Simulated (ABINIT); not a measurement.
## K2S (Fm-3m): G0W0 in ABINIT against the screening cutoff in the self-energy

Aim: move the screening cutoff in the self-energy of a G0W0 run on K2S (Fm-3m) over a wide range.

Program: ABINIT 10.8.3. Level of theory: PBE and many-body steps on it, plane waves. Results are calculated unless marked as measured.

This is a report of a sequence of runs, with most program output left out.

**1. The structure**

It takes space group Fm-3m (No. 225, cubic). Conventional cell: a = 7.391 Å, b = 7.391 Å, c = 7.391 Å, α = 90.00°, β = 90.00°, γ = 90.00°. Nearest to K lie 4 S at 3.20 Å. Nearest to S lie 8 K at 3.20 Å. Farther neighbours and most contacts between anions are not listed.

The cell and positions come from the Crystallography Open Database and are kept as given unless a step says otherwise.

**2. Screening, 2×2×2 mesh, 176 bands, screening to 176.9 eV**

This step: ABINIT 10.8.3; RPA screening on PBE, plane waves, norm-conserving pseudopotentials.

The RPA dielectric matrix is built and inverted for each q.

The input, run.abi:

```
acell 3*1.0 Angstrom
rprim 
  -0.000000000000 3.695500000000 3.695500000000
  3.695500000000 -0.000000000000 3.695500000000
  3.695500000000 3.695500000000 -0.000000000000
ntypat 2
znucl 19 16
natom 3
typat 1 1 2
xred 
  0.250000000000 0.250000000000 0.250000000000
  0.750000000000 0.750000000000 0.750000000000
  0.000000000000 0.000000000000 0.000000000000
pp_dirpath "pseudos"
pseudos "K.upf, S.upf"
ecut 33
ngkpt 2 2 2
nshiftk 1
shiftk 0 0 0
kptopt 1
chksymbreak 0
istwfk *1
occopt 1
irdwfk 1
optdriver 3
nband 176
ecuteps 6.5
inclvkb 2
awtr 1
symchi 1
indata_prefix "in"
outdata_prefix "out"
tmpdata_prefix "tmp"
```

The run is started by

```sh
$ OMP_NUM_THREADS=1 mpirun -n 4 abinit run.abi > log
```

Run time: 12 s. Hardware: 4 MPI ranks of Arm Neoverse V2, shared host; peak memory 1.2 GiB.

Numbers from this step:

```
ε∞ with local fields, on this mesh, along the program's q direction : 3.519
the same without local fields                                       : 4.288
plasma frequency                                                    : 18.11 eV
plane waves in the screening matrix                                 : 537
```

Local fields lower ε∞ by 18 %. On a Γ-centred mesh this coarse the value itself is usually too large, while a short band sum pulls it down.

**3. 0.7 Ha**

This step: G0W0 on PBE, plane waves, norm-conserving pseudopotentials.

run.abi: that of step 2 with these lines changed.

```diff
@@ -24,8 +24,17 @@
 irdwfk 1
-optdriver 3
+optdriver 4
 nband 176
-ecuteps 6.5
-inclvkb 2
-awtr 1
-symchi 1
+gwcalctyp 0
+ecutsigx 33
+symsigma 1
+nkptgw 2
+kptgw 
+  0.5000000000 0.5000000000 0.0000000000
+  0.0000000000 0.0000000000 0.0000000000
+bdgw 
+  11 14
+  10 15
+ecuteps 0.7
+irdscr 1
+ppmodel 1
 indata_prefix "in"
```

Elapsed: 3.1 s, on 4 MPI ranks; peak memory 0.73 GiB; 12 s of CPU time.

This step gave:

* G0W0 gap on the points computed: 3.657 eV
* starting gap on the mesh: 2.395 eV
* k of the valence top: 0.5, 0.5, 0
* k of the conduction bottom: 0, 0, 0
* Z at the valence top: 0.826
* Z at the conduction bottom: 0.848
* least direct G0W0 gap on the computed points: 3.849 eV

**4. 1.3 Ha**

run.abi: that of step 3 with these lines changed.

```diff
@@ -36,3 +36,3 @@
   10 15
-ecuteps 0.7
+ecuteps 1.3
 irdscr 1
```

Run time: 3.3 s. Hardware: 4 MPI ranks; peak memory 0.76 GiB; 13 s of CPU time.

Numbers from this step:

| Item | Value |
| --- | --- |
| G0W0 gap on the points computed | 3.594 eV |
| starting gap on the mesh | 2.395 eV |
| k of the valence top | 0.5, 0.5, 0 |
| k of the conduction bottom | 0, 0, 0 |
| Z at the valence top | 0.789 |
| Z at the conduction bottom | 0.843 |
| least direct G0W0 gap on the computed points | 3.806 eV |

**5. 2.3 Ha**

The self-energy is evaluated for the states that the input lists, and the levels follow from it, in one-shot runs by the linearised quasiparticle equation.

run.abi: that of step 4 with these lines changed.

```diff
@@ -36,3 +36,3 @@
   10 15
-ecuteps 1.3
+ecuteps 2.3
 irdscr 1
```

Wall time 4 s (4 MPI ranks); peak memory 0.74 GiB.

Numbers from this step:

```yaml
g0w0_gap_on_the_points_computed: 3.716 eV
starting_gap_on_the_mesh: 2.395 eV
k_of_the_valence_top: 0.5, 0.5, 0
k_of_the_conduction_bottom: 0, 0, 0
least_direct_g0w0_gap_on_the_computed_points: 3.924 eV
```

The gap on the mesh goes from 2.40 eV to 3.72 eV, a correction of +1.32 eV.

**6. 3.2 Ha**

run.abi: that of step 5 with these lines changed.

```diff
@@ -36,3 +36,3 @@
   10 15
-ecuteps 2.3
+ecuteps 3.2
 irdscr 1
```

The job ended after 5.1 s (4 MPI ranks; peak memory 0.75 GiB).

This step gave:

```
G0W0 gap on the points computed              : 3.798 eV
starting gap on the mesh                     : 2.395 eV
k of the valence top                         : 0.5, 0.5, 0
k of the conduction bottom                   : 0, 0, 0
least direct G0W0 gap on the computed points : 4.001 eV
```

Against the run before, the gap moves by +0.082 eV.

**7. 4.9 Ha**

run.abi: that of step 6 with these lines changed.

```diff
@@ -36,3 +36,3 @@
   10 15
-ecuteps 3.2
+ecuteps 4.9
 irdscr 1
```

Elapsed: 10 s, on 4 MPI ranks; peak memory 0.99 GiB; 40 s of CPU time.

This step gave:

```yaml
g0w0_gap_on_the_points_computed: 3.859 eV
starting_gap_on_the_mesh: 2.395 eV
k_of_the_valence_top: 0.5, 0.5, 0
k_of_the_conduction_bottom: 0, 0, 0
least_direct_g0w0_gap_on_the_computed_points: 4.053 eV
```

Against the run before, the gap moves by +0.061 eV.

**8. 6.5 Ha**

run.abi: that of step 7 with these lines changed.

```diff
@@ -36,3 +36,3 @@
   10 15
-ecuteps 4.9
+ecuteps 6.5
 irdscr 1
```

Run time: 20 s. Hardware: 4 MPI ranks; peak memory 1.3 GiB.

Numbers from this step:

```
G0W0 gap on the points computed              : 3.867 eV
starting gap on the mesh                     : 2.395 eV
k of the valence top                         : 0.5, 0.5, 0
k of the conduction bottom                   : 0, 0, 0
least direct G0W0 gap on the computed points : 4.057 eV
```

Against the run before, the gap moves by +0.008 eV.

**9. Side by side**

Times are wall times on 4 MPI ranks of Arm Neoverse V2, shared host, good to a factor of about two. A run's time includes the screening step that it read.

```tsv
run	mesh	bands	screening cutoff (eV)	DFT gap (eV)	gap on the mesh (eV)	direct (eV)	ε∞ used	time
0.7 Ha	2×2×2	176	19	2.395	3.657	3.849	3.52	16 s
1.3 Ha	2×2×2	176	35.4	2.395	3.594	3.806	3.52	16 s
2.3 Ha	2×2×2	176	62.6	2.395	3.716	3.924	3.52	16 s
3.2 Ha	2×2×2	176	87.1	2.395	3.798	4.001	3.52	18 s
4.9 Ha	2×2×2	176	133.3	2.395	3.859	4.053	3.52	22 s
6.5 Ha	2×2×2	176	176.9	2.395	3.867	4.057	3.52	33 s
```

**10. What came out**

- 0.7 Ha: 3.657 eV
- 1.3 Ha: 3.594 eV
- 2.3 Ha: 3.716 eV
- 3.2 Ha: 3.798 eV
- 4.9 Ha: 3.859 eV
- 6.5 Ha: 3.867 eV
- known limits: not at the basis limit; coarse k mesh

The setting moved: screening cutoff in the self-energy. From 0.7 Ha to 6.5 Ha the gap moves by +0.21 eV, for 2.1 times the time, not steadily: it passes through 3.59 eV. It holds to 0.03 eV from 4.9 Ha on. Bands and screening cutoff are coupled, so a series along one setting does not show full convergence. Bands and cutoff are finite, so the gap is not at the basis limit. The miss can reach some tenths of an eV and take either sign; the mesh is an error of its own. In the G0W0 runs levels were corrected at 2 k points alone, so a gap called «on the mesh» is the least over those, and an edge elsewhere would be missed. The 2×2×2 mesh is coarse for this cell, which bears on the long-range parts of exchange and screening.

[Paths, hosts, dates, memory and timing lines, banners, echoed tables and standing remarks are left out of the program output.]

[Logs are printed without paths, hosts, clocks, repeated set-up lines and the standing remarks that a program may print on its own settings, such as how far it seeks lower states.]

[Runs of the session that timed out or met a known fault of the program may be left out.]

[Hosts, paths, dates, database ids (printed as entryN), source tags and the programs' standing remarks are cut or masked in the printed files.]

[G0W0 gaps are taken among the corrected bands and points alone; a level outside them can change the order at an edge.]

[Where the unnamed code stands beside ABINIT at settings called matched, ABINIT's density can come from a denser mesh and the files from another edition; pairs whose starting gaps differed by over 0.03 eV were left out, so agreement reads better than it is.]
